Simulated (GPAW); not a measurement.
# Core-hole calculation of the K K edge in K on a Na site in NaWO3, part 3 of 3

Aim: near-edge spectra at the defect, next to it and farther off in K on a Na site in NaWO3.

GPAW 26.7.0; X-ray absorption from dipole matrix elements to empty bands, plane-wave PAW PBE.

So far. Step 7 (Spectrum with XCH, O atom 12): Main maxima below 24 eV (height): 1.0 eV (1.83), 5.2 eV (1.46), 7.3 eV (2.11), 11.6 eV (1.45) and 20.7 eV (0.98). A K edge sees empty p states; the first features are O p mixed into the empty d states of the W neighbours, and the broad ones above probably into the cations' higher empty bands. Step 7 (Spectrum with XCH, O atom 12): The total-energy difference is 539.70 eV.

The database entry behind the starting cell is an old determination (1949), so it need not match the best structure at ambient conditions.

**8. Spectrum with XCH, O atom 18**

The holes are 6.7 Å apart. The excited electron is kept in the cell, where it fills the lowest empty states and screens the hole. After the field has converged, empty bands are computed with the density fixed and the dipole matrix elements are summed.

The absorber has 2 W at 1.93 Å (linear; 2.7 Å from the defect atom).

xas.py reads:

```python
import numpy as np
from ase import Atoms
from ase.parallel import parprint, paropen
from gpaw import GPAW, PW, FermiDirac, Mixer, MixerDif, setup_paths
from gpaw.test import gen
setup_paths.insert(0, '.')
gen('O', name='fch1s', xcname='PBE', corehole=(1, 0, 1), write_xml=True)
from gpaw.mpi import world
world.barrier()

atoms = Atoms('W4KNa3O12',
    cell=[[3.86, 3.86, 3.86],
     [-3.86, 3.86, -3.86],
     [-3.86, -3.86, 3.86]],
    scaled_positions=[[0.5, 0, 0],
     [0.5, 0.5, 0.5],
     [0, 0, 0.5],
     [0, 0.5, 0],
     [0, 0, 0],
     [0, 0.5, 0.5],
     [0.5, 0, 0.5],
     [0.5, 0.5, 0],
     [0.2517494, 0.7482506, 0],
     [0.2517494, 0.2517494, 0.5034988],
     [0.7482506, 0.7482506, 0.4965012],
     [0.7482506, 0.2517494, 0],
     [0.5034988, 0.2517494, 0.2517494],
     [0.4965012, 0.7482506, 0.7482506],
     [0, 0.2517494, 0.7482506],
     [0, 0.7482506, 0.2517494],
     [0.2517494, 0, 0.7482506],
     [0.2517494, 0.5034988, 0.2517494],
     [0.7482506, 0, 0.2517494],
     [0.7482506, 0.4965012, 0.7482506]],
    pbc=True)
atoms.calc = calc = GPAW(legacy_gpaw=True, mode=PW(450, force_complex_dtype=True), xc='PBE', setups={17: 'fch1s'},
    kpts={'size': (4, 4, 4), 'gamma': True}, occupations=FermiDirac(0.1),
    charge=-1, mixer=Mixer(0.1, 5, 50), maxiter=150,
    convergence={'density': 0.0001, 'eigenstates': 1e-6}, txt='scf.txt')
energy = atoms.get_potential_energy() + calc.get_reference_energy()
ef = calc.get_fermi_level()
out = dict(energy=energy, fermi=ef, forces=atoms.get_forces().tolist())
parprint(f'all-electron energy {energy:.4f} eV, Fermi level {ef:.4f} eV')
ev = np.array([[calc.get_eigenvalues(k, s) for k in range(len(calc.get_ibz_k_points()))] for s in range(calc.get_number_of_spins())])
out['homo'], out['lumo'], out['counts'] = ev[ev < ef].max(), ev[ev > ef].min(), sorted(set((ev < ef).sum((0, 2)).tolist()))
out['filled'] = (ev[:, 0] < ef).sum(1).tolist()

from ase.units import Ha
from gpaw.xas import dipole_matrix_elements
nb = int(calc.get_number_of_electrons() / 2) + 129
top, nb = nb, nb + 8 + nb // 12
nscf = calc.fixed_density(kpts={'size': (5, 5, 5), 'gamma': True}, nbands=nb,
    convergence={'bands': top, 'eigenstates': 5e-3}, maxiter=60, txt='nscf.txt')
cell = atoms.cell.array
ops = [cell.T @ U.T @ np.linalg.inv(cell.T) for U in nscf.wfs.kd.symmetry.op_scc]
E = np.arange(-6, 28, 0.1)
fwhm = np.interp(E, [4, 25], [0.9, 3.5])
Y, X, zero, highest = 0, 0, 1e9, 1e9
for spin in range(nscf.get_number_of_spins()):
    wfs = nscf.wfs
    mine = wfs.bd.get_slice()  # this rank's bands
    A = dipole_matrix_elements(wfs.setups[17])
    eps = np.zeros((wfs.kd.nibzkpts, nb))
    d = np.zeros((3, A.shape[1], wfs.kd.nibzkpts, nb), complex)
    for kpt in wfs.kpt_u:
        if kpt.s == spin and 17 in kpt.P_ani:
            eps[kpt.k, mine] = kpt.eps_n * Ha
            d[:, :, kpt.k, mine] = (kpt.weight * wfs.nspins / 2) ** 0.5 * np.inner(A, kpt.P_ani[17])
    world.sum(eps)
    world.sum(d)
    T = np.einsum('amkn,bmkn->abkn', d, d.conj()).real
    T = sum(np.einsum('ai,ijkn,bj->abkn', R, T, R) for R in ops) / len(ops)
    empty = eps > ef
    zero, highest = min(zero, eps[empty].min()), min(highest, eps[:, top - 1].min())
    lines = [(eps, T, empty)] if spin == 0 else lines + [(eps, T, empty)]
for eps, T, empty in lines:
    f = np.einsum('aakn->akn', T).reshape(3, -1)
    x = eps.ravel() - zero
    w = np.interp(x, E, fwhm) / 2.35482
    g = np.exp(-0.5 * ((E[:, None] - x) / w) ** 2) / (w * (2 * np.pi) ** 0.5)
    Y = Y + (f * empty.ravel()) @ g.T
    X = X + (f * ~empty.ravel()) @ g.T
out.update(E=E.round(2).tolist(), xas=Y.tolist(), xes=X.tolist(), zero=zero, valid=highest - zero, nk=len(eps), nb=nb)
for i in range(0, len(E), 10):
    parprint(f'{E[i]:7.2f}', *(f'{v:10.3e}' for v in Y[:, i]))
import json
with paropen('out.json', 'w') as f:
    json.dump(out, f)
```

The run is started by

```console
$ OMP_NUM_THREADS=1 mpirun -n 4 gpaw python xas.py
```

Numbers of over 12 decimals in the logs are rounded to 6 here.

Log:

```text
Input parameters:
  charge: -1
  convergence: {density: 0.0001,
                eigenstates: 1e-06}
  kpts: {gamma: True,
         size: (4, 4, 4)}
  maxiter: 150
  mixer: {backend: pulay,
          beta: 0.1,
          method: separate,
          nmaxold: 5,
          weight: 50}
  mode: {ecut: 450.000000,
         force_complex_dtype: True,
         name: pw}
  occupations: {fixmagmom: False,
[...]
*p    :    -0.062351
*d    :     0.000000
--------------------------------

Diagonalizing with gridspacing h=0.050

state   all-electron     PAW
-------------------------------
2s:      -1.608483    -1.609927
2p:      -1.062351    -1.068630
*d:                   -0.061610
*f:                   -0.013338
-------------------------------
all-electron energy -1808820.7109 eV, Fermi level 8.5106 eV
[...]
26.00  1.944e-05  1.944e-05  1.508e-05
  27.00  2.350e-05  2.350e-05  1.675e-05
[key lines of the parts left out:]
Converged after 16 iterations.
Dipole moment: (-0.017176, 0.017176, -0.461461) |e|*Ang
Free energy:   -160.611011
Fermi level: 8.51058
```

It took 4.4 min on 4 MPI ranks of Arm Neoverse V2, shared host; peak memory 0.66 GiB; 18 min of CPU time.

The O K spectrum, O atom 18, excited-electron core hole (neutral cell) (energy from the lowest empty level; intensity scaled to a mean of 1 over the first 20 eV):

| E (eV) | isotropic | ε ∥ x | ε ∥ z |
| --- | --- | --- | --- |
| -2.0 | 0.00 | 0.00 | 0.00 |
| -1.5 | 0.00 | 0.00 | 0.00 |
| -1.0 | 0.00 | 0.01 | 0.00 |
| -0.5 | 0.10 | 0.15 | 0.00 |
| 0.0 | 0.53 | 0.78 | 0.02 |
| 0.5 | 1.26 | 1.86 | 0.05 |
| 1.0 | 1.83 | 2.73 | 0.04 |
| 1.5 | 1.05 | 1.57 | 0.02 |
| 2.0 | 0.38 | 0.57 | 0.02 |
| 2.5 | 0.28 | 0.37 | 0.10 |
| 3.0 | 0.28 | 0.18 | 0.50 |
| 3.5 | 0.49 | 0.17 | 1.14 |
| 4.0 | 0.86 | 0.37 | 1.84 |
| 4.5 | 1.25 | 0.71 | 2.34 |
| 5.0 | 1.44 | 1.01 | 2.30 |
| 5.5 | 1.42 | 1.03 | 2.20 |
| 6.0 | 1.47 | 1.02 | 2.37 |
| 6.5 | 1.78 | 1.18 | 2.98 |
| 7.0 | 2.07 | 1.29 | 3.61 |
| 7.5 | 2.09 | 1.29 | 3.69 |
| 8.0 | 1.94 | 1.30 | 3.21 |
| 8.5 | 1.68 | 1.26 | 2.51 |
| 9.0 | 1.31 | 1.09 | 1.76 |
| 9.5 | 1.03 | 0.94 | 1.21 |
| 10.0 | 0.97 | 0.89 | 1.15 |
| 10.5 | 1.12 | 0.89 | 1.59 |
| 11.0 | 1.33 | 0.91 | 2.16 |
| 11.5 | 1.44 | 0.97 | 2.40 |
| 12.0 | 1.38 | 1.02 | 2.12 |
| 12.5 | 1.17 | 0.99 | 1.54 |
| 13.0 | 0.91 | 0.88 | 0.98 |
| 13.5 | 0.68 | 0.71 | 0.60 |
| 14.0 | 0.50 | 0.57 | 0.38 |
| 14.5 | 0.41 | 0.47 | 0.28 |
| 15.0 | 0.38 | 0.44 | 0.26 |
| 15.5 | 0.38 | 0.44 | 0.28 |
| 16.0 | 0.40 | 0.44 | 0.31 |
| 16.5 | 0.41 | 0.45 | 0.34 |
| 17.0 | 0.44 | 0.48 | 0.36 |
| 17.5 | 0.48 | 0.54 | 0.36 |
| 18.0 | 0.55 | 0.65 | 0.36 |
| 18.5 | 0.65 | 0.80 | 0.37 |
| 19.0 | 0.76 | 0.96 | 0.37 |
| 19.5 | 0.86 | 1.10 | 0.39 |
| 20.0 | 0.94 | 1.21 | 0.40 |
| 20.5 | 0.98 | 1.26 | 0.41 |
| 21.0 | 0.97 | 1.25 | 0.41 |
| 21.5 | 0.91 | 1.17 | 0.40 |
| 22.0 | 0.82 | 1.04 | 0.37 |
| 22.5 | 0.70 | 0.88 | 0.34 |
| 23.0 | 0.58 | 0.71 | 0.31 |
| 23.5 | 0.47 | 0.57 | 0.28 |
| 24.0 | 0.39 | 0.46 | 0.26 |
| 24.5 | 0.34 | 0.38 | 0.25 |
| 25.0 | 0.31 | 0.34 | 0.24 |
| 25.5 | 0.30 | 0.32 | 0.25 |
| 26.0 | 0.30 | 0.33 | 0.25 |
| 26.5 | 0.32 | 0.35 | 0.27 |
| 27.0 | 0.36 | 0.40 | 0.28 |
| 27.5 | 0.40 | 0.46 | 0.30 |

Main maxima below 24 eV (height): 1.0 eV (1.83), 5.2 eV (1.46), 7.3 eV (2.11), 11.6 eV (1.45) and 20.7 eV (0.98). 

The total-energy difference is 539.70 eV. With the free-atom term of -8.91 eV for this edge, the photon energy is 530.79 eV.

**9. Site by site**

| atom | surroundings | onset shift (eV) | energy of the highest intensity below 24 eV |
| --- | --- | --- | --- |
| 12 | 2 W at 1.93 Å (linear; 2.7 Å from the defect atom) | +0.00 | 7.3 |
| 18 | 2 W at 1.93 Å (linear; 2.7 Å from the defect atom) | +0.00 | 7.3 |

On one energy scale, from the first site's zero:

| E (eV) | atom 12 | atom 18 |
| --- | --- | --- |
| -2.0 | 0.00 | 0.00 |
| -1.0 | 0.00 | 0.00 |
| 0.0 | 0.53 | 0.53 |
| 1.0 | 1.83 | 1.83 |
| 2.0 | 0.38 | 0.38 |
| 3.0 | 0.28 | 0.28 |
| 4.0 | 0.86 | 0.86 |
| 5.0 | 1.44 | 1.44 |
| 6.0 | 1.47 | 1.47 |
| 7.0 | 2.07 | 2.07 |
| 8.0 | 1.94 | 1.94 |
| 9.0 | 1.31 | 1.31 |
| 10.0 | 0.97 | 0.97 |
| 11.0 | 1.33 | 1.33 |
| 12.0 | 1.38 | 1.38 |
| 13.0 | 0.91 | 0.91 |
| 14.0 | 0.50 | 0.50 |
| 15.0 | 0.38 | 0.38 |
| 16.0 | 0.40 | 0.40 |
| 17.0 | 0.44 | 0.44 |
| 18.0 | 0.55 | 0.55 |
| 19.0 | 0.76 | 0.76 |
| 20.0 | 0.94 | 0.94 |
| 21.0 | 0.97 | 0.97 |
| 22.0 | 0.82 | 0.82 |
| 23.0 | 0.58 | 0.58 |
| 24.0 | 0.39 | 0.39 |
| 25.0 | 0.31 | 0.31 |
| 26.0 | 0.30 | 0.30 |
| 27.0 | 0.36 | 0.36 |

**10. Summary of results**

* absorber and edge: K K, atom 5 of the ground-state input (counted from 1)
* surroundings: 12 O at 2.75 Å (cuboctahedral; the defect atom itself)
* highest intensity below 24 eV: 9.7 eV above the zero, height 2.65
* photon energy of the zero, with the added terms: 3602.4 eV (raw 3622.3 eV; uncertain by a few eV)

**Reading.** The K K edge of atom 5, with 12 O at 2.75 Å (cuboctahedral; the defect atom itself), has its highest intensity of the first 24 eV at 9.7 eV above the zero, near 3612 eV in photon energy (uncertain by a few eV), 2.6 times the mean level of the first 20 eV (Gaussian full width 0.9 eV up to 4 eV, rising linearly to 3.5 eV at 25 eV). The O K spectra of the 2 sites differ in shape by up to 0 % r.m.s. after the best shift, and their zeros spread over 0.00 eV. The sites prove equivalent by symmetry, so this is no comparison of near and far. The cell shows no gap over 0.35 eV; the host's own band filling, the defect's levels or the functional may be the cause. In so small a cell the defects form an ordered array, and no site is far from one. The mesh is coarse (0.23 Å⁻¹ between points), so small maxima may be mesh ripples. Lifetime broadening is put in by hand, and intensities beyond about 20 eV depend on it and on the partial waves; weight that the partial waves miss at high energy is lost.

[Banner, clock and machine lines of the logs are left out without a mark of their own.]

[Logs are printed without paths, hosts, clocks, repeated set-up lines and the standing remarks that a program may print on its own settings, such as how far it seeks lower states.]

[Hosts, paths, dates, database ids (printed as entryN), source tags and the programs' standing remarks are cut or masked in the printed files.]

[Lists of maxima count a maximum above −3 eV only where it reaches 4 % of the highest in the window and stands out from its surroundings by 2 % of it (1.5 % where it reaches 55 %); shoulders and weaker maxima are passed over, and of the rest the first, up to two pre-edge ones and the few strongest are named.]
